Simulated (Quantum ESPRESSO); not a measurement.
# O K ELNES/XANES of Nd2SeO2 (P-3m1) from DFT, part 2 of 4

Aim: the near-edge shape at the O K edge of Nd2SeO2 (P-3m1), and what the core hole does to it.

Quantum ESPRESSO 7.5; X-ray absorption near-edge structure, plane-wave PAW LDA, one-electron final states by a Lanczos continued fraction.

So far. Step 2 (Ground state of the crystal): The mesh shows a gap of 2.13 eV, so the hole is first treated in a charged cell, without the excited electron. Step 3 (Spectrum without a core hole, O atom 4): Main maxima below 24 eV (height): 0.8 eV (1.18), 4.3 eV (1.88), 5.5 eV (1.57), 7.0 eV (1.05), 9.6 eV (1.05) and 12.2 eV (1.06). A K edge sees empty p states on the absorber.

## Step 5: Reference energy of the supercell

Level of this step: plane-wave PAW DFT, LDA, scalar-relativistic, self-consistent field (Quantum ESPRESSO).

The photon energy needs a difference of total energies, so the cell and mesh of the coming hole run are first run without a hole.

Input file scf.in:

```
&control
   calculation='scf', prefix='x', pseudo_dir='../pp', outdir='tmp', tprnfor=.true.
/
&system
   ibrav=0, nat=15, ntyp=3, nbnd=64
   ecutwfc=50, ecutrho=360
   occupations='fixed'
/
&electrons
   conv_thr=1.5e-07, electron_maxstep=120
   mixing_beta=0.5
/
ATOMIC_SPECIES
Nd 1.0 Nd.lda-spdn-kjpaw.UPF
Se 1.0 Se.lda-n-kjpaw.UPF
O 1.0 O.lda-n-kjpaw.UPF
CELL_PARAMETERS angstrom
  0.00000000 6.88490196 0.00000000
  -5.96250000 3.44245098 0.00000000
  0.00000000 0.00000000 6.98500000
ATOMIC_POSITIONS crystal
Nd   0.33333333 0.66666667 0.71000000
Nd   0.66666667 0.00000000 0.71000000
Nd   0.00000000 0.33333333 0.71000000
Nd   0.33333333 0.00000000 0.29000000
Nd   0.66666667 0.33333333 0.29000000
Nd   0.00000000 0.66666667 0.29000000
Se   0.00000000 0.00000000 0.00000000
Se   0.33333333 0.33333333 0.00000000
Se   0.66666667 0.66666667 0.00000000
O    0.33333333 0.66666667 0.38000000
O    0.66666667 0.00000000 0.38000000
O    0.00000000 0.33333333 0.38000000
O    0.33333333 0.00000000 0.62000000
O    0.66666667 0.33333333 0.62000000
O    0.00000000 0.66666667 0.62000000
K_POINTS automatic
3 3 3 0 0 0
```

Command:

```console
$ OMP_NUM_THREADS=1 mpirun --oversubscribe --bind-to none -np 4 pw.x -nk 4 -in scf.in > scf.out
```

Output:

```text
     [... banner and references ...]
[banner, memory and clock lines left out]
Found identity + (  0.3333  0.3333  0.0000) symmetry
     This is a supercell, fractional translations are disabled
     using ibrav=0 with symmetry is DISCOURAGED, use correct ibrav instead

     G-vector sticks info

     bravais-lattice index     =            0
     lattice parameter (alat)  =      13.0106  a.u.
     unit-cell volume          =    1935.0365 (a.u.)^3
     number of atoms/cell      =           15
[...]
Forces acting on atoms (cartesian axes, Ry/au):

     atom    1 type  1   force =     0.00000110    0.00000064   -0.00794179
     atom    2 type  1   force =     0.00000000   -0.00000128   -0.00794179
     atom    3 type  1   force =    -0.00000110    0.00000064   -0.00794179
[...]
atom   14 type  3   force =     0.00000236    0.00000136    0.01176752
     atom   15 type  3   force =    -0.00000236    0.00000136    0.01176752

     Total force =     0.034775     Total SCF correction =     0.000488

     XML data file, charge density, pseudopotentials, collected wavefunctions
[key lines of the parts left out:]
!    total energy              =   -3708.56371056 Ry
convergence has been achieved in  13 iterations
```

Run time: 80 s. Hardware: 4 MPI ranks of Arm Neoverse V1, shared host; peak memory 0.42 GiB; 5.3 min of CPU time.

Reference energy: -1780558.759 eV with the cores included.

## Step 6: The atom with a core hole

The final state has one core electron fewer, so a PAW data set is made for an atom with that hole.

Input file O.lda-n-kjpaw-1sch.ld1.in:

```
&input
   title='O', zed=8., rel=1, iswitch=3, dft='PZ',
   config='1s1 2s2 2p5'
/
&inputp
   file_pseudopw='O.lda-n-kjpaw-1sch.UPF', author='',
   lpaw=.true.,
   pseudotype=3,
   lloc=-1,
   rcloc=1.1,
   which_augfun='PSQ',
   rmatch_augfun_nc=.true.,
   nlcc=.true.,
   new_core_ps=.true.,
   rcore=0.7,
   tm=.true.,
   zval=7,
   lgipaw_reconstruction=.true., use_paw_as_gipaw=.true.
/
4
2S  1  0  2.00  0.00  1.00  1.30  0.0
2S  1  0  0.00  1.00  1.00  1.30  0.0
2P  2  1  5.00  0.00  0.90  1.35  0.0
2P  2  1  0.00  0.05  0.90  1.35  0.0
```

Command:

```console
$ ld1.x < O.lda-n-kjpaw-1sch.ld1.in > O.lda-n-kjpaw-1sch.ld1.out
```

Output:

```text
     [... banner and references ...]
PAW data will be used for GIPAW calculation
     --------------------------- All-electron run ----------------------------

     O
     scalar relativistic calculation

     atomic number is  8.00
     dft =PZ   lsd =0 sic =0 latt =0  beta=0.20 tr2=1.0E-14
     Exchange-correlation= PZ
                           (   1   1   0   0   0   0   0)
     mesh =1095 r(mesh) =  99.04343 a.u. xmin = -7.00 dx = 0.01250
     1 Ry =  13.60569312 eV, c = 137.03599908

     n l     nl                  e(Ry)          e(Ha)          e(eV)
     1 0     1S 1( 1.00)       -41.9355       -20.9678      -570.5619
     2 0     2S 1( 2.00)        -1.9275        -0.9637       -26.2246
     2 1     2P 1( 5.00)        -0.8665        -0.4332       -11.7888

     final scf error:  4.0E-15 reached in  24 iterations

     Etot =    -110.050736 Ry,     -55.025368 Ha,   -1497.316544 eV

     Ekin =     109.503055 Ry,      54.751527 Ha,    1489.864957 eV
     Encl =    -270.735536 Ry,    -135.367768 Ha,   -3683.544616 eV
     Eh   =      63.959833 Ry,      31.979916 Ha,     870.217855 eV
     Exc  =     -12.778088 Ry,      -6.389044 Ha,    -173.854739 eV

     normalization and overlap integrals

     s(1S/1S) =  1.000000  <r> =   0.1934  <r2> =    0.0503  r(max) =   0.1266
     s(1S/2S) = -0.000240
     s(2S/2S) =  1.000000  <r> =   1.0741  <r2> =    1.4086  r(max) =   0.8151
     s(2P/2P) =  1.000000  <r> =   1.0981  <r2> =    1.6070  r(max) =   0.7104

     ------------------------ End of All-electron run ------------------------

     --------------------- Generating PAW atomic setup --------------------

      Generating local potential from pseudized AE potential:
      Matching radius rcloc =   1.1000

[...]
(   1   1   0   0   0   0   0)
     mesh =1095 r(mesh) =  99.04343 a.u. xmin = -7.00 dx = 0.01250
     1 Ry =  13.60569312 eV, c = 137.03599908

     n l     nl                  e(Ry)          e(Ha)          e(eV)
[...]
final scf error:  4.0E-15 reached in  24 iterations

     Etot =    -110.050736 Ry,     -55.025368 Ha,   -1497.316544 eV

     Ekin =     109.503055 Ry,      54.751527 Ha,    1489.864957 eV
     Encl =    -270.735536 Ry,    -135.367768 Ha,   -3683.544616 eV
     Eh   =      63.959833 Ry,      31.979916 Ha,     870.217855 eV
     Exc  =     -12.778088 Ry,      -6.389044 Ha,    -173.854739 eV

     normalization and overlap integrals

     s(1S/1S) =  1.000000  <r> =   0.1934  <r2> =    0.0503  r(max) =   0.1266
     s(1S/2S) = -0.000240
     s(2S/2S) =  1.000000  <r> =   1.0741  <r2> =    1.4086  r(max) =   0.8151
     s(2P/2P) =  1.000000  <r> =   1.0981  <r2> =    1.6070  r(max) =   0.7104

     ------------------------ End of All-electron run ------------------------

     ---------------------- Testing the pseudopotential ----------------------

     O
     scalar relativistic calculation

     atomic number is  8.00   valence charge is  7.00
     dft = SLA  PZ   NOGX NOGC   lsd =0 sic =0 latt =0  beta=0.20 tr2=1.0E-14
     mesh =1095 r(mesh) =  99.04343 xmin = -7.00 dx = 0.01250

     n l     nl             e AE (Ry)        e PS (Ry)    De AE-PS (Ry)
     1 0     2S   1( 2.00)       -1.92747       -1.92748        0.00000
     2 1     2P   1( 5.00)       -0.86646       -0.86647        0.00001

     eps = 5.7E-18  iter =  4

     Etot =    -110.050736 Ry,     -55.025368 Ha,   -1497.316544 eV
     Etotps =   -50.907907 Ry,     -25.453954 Ha,    -692.637362 eV

     Ekin =      48.297585 Ry,      24.148792 Ha,     657.122117 eV
     Encl =    -128.150435 Ry,     -64.075217 Ha,   -1743.575486 eV
     Ehrt =      41.723026 Ry,      20.861513 Ha,     567.670689 eV
     Ecxc =     -12.778083 Ry,      -6.389042 Ha,    -173.854681 eV
     (Ecc =      -0.066544 Ry,      -0.033272 Ha,      -0.905381 eV)

     ---------------------- End of pseudopotential test ----------------------
```

It took 0.65 s on 1 MPI rank; peak memory 0.12 GiB.

Removing the core electron and adding it to the valence shell costs the free atom 530.6 eV.

## Step 7: Supercell with FCH, O atom 4

The holes are 6.9 Å apart. The excited electron is left out and a uniform background balances the charge.

Changes to scf.in since step 5:

```diff
@@ -4,5 +4,6 @@
 &system
-   ibrav=0, nat=15, ntyp=3, nbnd=64
+   ibrav=0, nat=15, ntyp=4, nbnd=64
    ecutwfc=50, ecutrho=360
    occupations='fixed'
+   tot_charge=1
 /
@@ -15,2 +16,3 @@
 Se 1.0 Se.lda-n-kjpaw.UPF
+O0 1.0 O.lda-n-kjpaw-1sch.UPF
 O 1.0 O.lda-n-kjpaw.UPF
@@ -30,3 +32,3 @@
 Se   0.66666667 0.66666667 0.00000000
-O    0.33333333 0.66666667 0.38000000
+O0   0.33333333 0.66666667 0.38000000
 O    0.66666667 0.00000000 0.38000000
```

Command:

```console
$ OMP_NUM_THREADS=1 mpirun --oversubscribe --bind-to none -np 4 pw.x -nk 4 -in scf.in > scf.out
```

Output:

```text
     [... banner and references ...]
[banner, memory and clock lines left out]
using ibrav=0 with symmetry is DISCOURAGED, use correct ibrav instead

     G-vector sticks info

     bravais-lattice index     =            0
     lattice parameter (alat)  =      13.0106  a.u.
     unit-cell volume          =    1935.0365 (a.u.)^3
     number of atoms/cell      =           15
     number of atomic types    =            4
     number of electrons       =       120.00
     number of Kohn-Sham states=           64
     kinetic-energy cutoff     =      50.0000  Ry
     charge density cutoff     =     360.0000  Ry
     scf convergence threshold =      1.5E-07
     mixing beta               =       0.5000
     number of iterations used =            8  plain     mixing
     Exchange-correlation= SLA  PZ   NOGX NOGC
                           (   1   1   0   0   0   0   0)

     celldm(1)=  13.010579  celldm(2)=   0.000000  celldm(3)=   0.000000
     celldm(4)=   0.000000  celldm(5)=   0.000000  celldm(6)=   0.000000

     crystal axes: (cart. coord. in units of alat)
               a(1) = (   0.000000   1.000000   0.000000 )
               a(2) = (  -0.866025   0.500000   0.000000 )
               a(3) = (   0.000000   0.000000   1.014539 )

     reciprocal axes: (cart. coord. in units 2 pi/alat)
               b(1) = (  0.577350  1.000000 -0.000000 )
               b(2) = ( -1.154701  0.000000  0.000000 )
               b(3) = (  0.000000 -0.000000  0.985670 )

     PseudoPot. #1 for Nd:     Pseudo is Projector augmented-wave + core cor, Zval = 11.0

     PseudoPot. #2 for Se:     Pseudo is Projector augmented-wave + core cor, Zval =  6.0

     ../pp/O.lda-n-kjpaw-1sch.UPF
[...]
ethr =  2.94E-09,  avg # of iterations =  2.0

     total energy              =   -3719.86466742 Ry
     estimated scf accuracy    <       0.00000100 Ry

     iteration # 14     ecut=    50.00 Ry     beta= 0.50
     Davidson diagonalization with overlap
     ethr =  8.37E-10,  avg # of iterations =  4.9

     End of self-consistent calculation

          k = 0.0000 0.0000 0.0000 ( 11555 PWs)   bands (ev):

   -27.3813 -27.3076 -27.2660 -27.2660 -26.8715 -26.8407 -13.2242  -9.9804
    -9.9804  -9.9497  -9.8690  -8.8113  -8.8113  -8.5900  -8.4648  -8.4648
    -8.4542  -8.3265  -8.3265  -8.2434  -8.2434  -8.0755  -7.9594  -7.9594
[...]
6.8589   7.3575   7.4289   7.4289   7.5238   7.5238   7.5414   7.6104
     7.6104   8.5618   9.4177   9.4177  11.3209  11.3209  11.6872  13.0222

     [... bands of 6 further k-points ...]

     highest occupied, lowest unoccupied level (ev):     9.5142   11.3209

!    total energy              =   -3719.86466773 Ry
     total all-electron energy =   -130830.212370 Ry
     estimated scf accuracy    <       0.00000009 Ry

     The total energy is the sum of the following terms:
     one-electron contribution =    -148.56288971 Ry
     hartree contribution      =     147.99394713 Ry
     xc contribution           =    -475.29480120 Ry
     ewald contribution        =    -536.18911537 Ry
     one-center paw contrib.   =   -2707.81180857 Ry

     convergence has been achieved in  14 iterations

     Forces acting on atoms (cartesian axes, Ry/au):

     atom    1 type  1   force =    -0.00000000   -0.00000000    0.07323509
     atom    2 type  1   force =     0.00000000    0.00000000   -0.00166481
     atom    3 type  1   force =     0.00000000    0.00000000   -0.00166481
[...]
atom   14 type  4   force =    -0.02124520   -0.01226592   -0.00399173
     atom   15 type  4   force =    -0.00000000    0.02453185   -0.00399173

     Total force =     0.149228     Total SCF correction =     0.000398

     XML data file, charge density, pseudopotentials, collected wavefunctions
```

Run time: 74 s. Hardware: 4 MPI ranks; peak memory 0.43 GiB; 4.9 min of CPU time.

Energy with the hole: -1780035.721 eV, cores included.

[end of part 2 of 4]

[Banner, clock and machine lines of the logs are left out without a mark of their own.]

[Logs are printed without paths, hosts, clocks, repeated set-up lines and the standing remarks that a program may print on its own settings, such as how far it seeks lower states.]

[Hosts, paths, dates, database ids (printed as entryN), source tags and the programs' standing remarks are cut or masked in the printed files.]

[Lists of maxima count a maximum above −3 eV only where it reaches 4 % of the highest in the window and stands out from its surroundings by 2 % of it (1.5 % where it reaches 55 %); shoulders and weaker maxima are passed over, and of the rest the first, up to two pre-edge ones and the few strongest are named.]
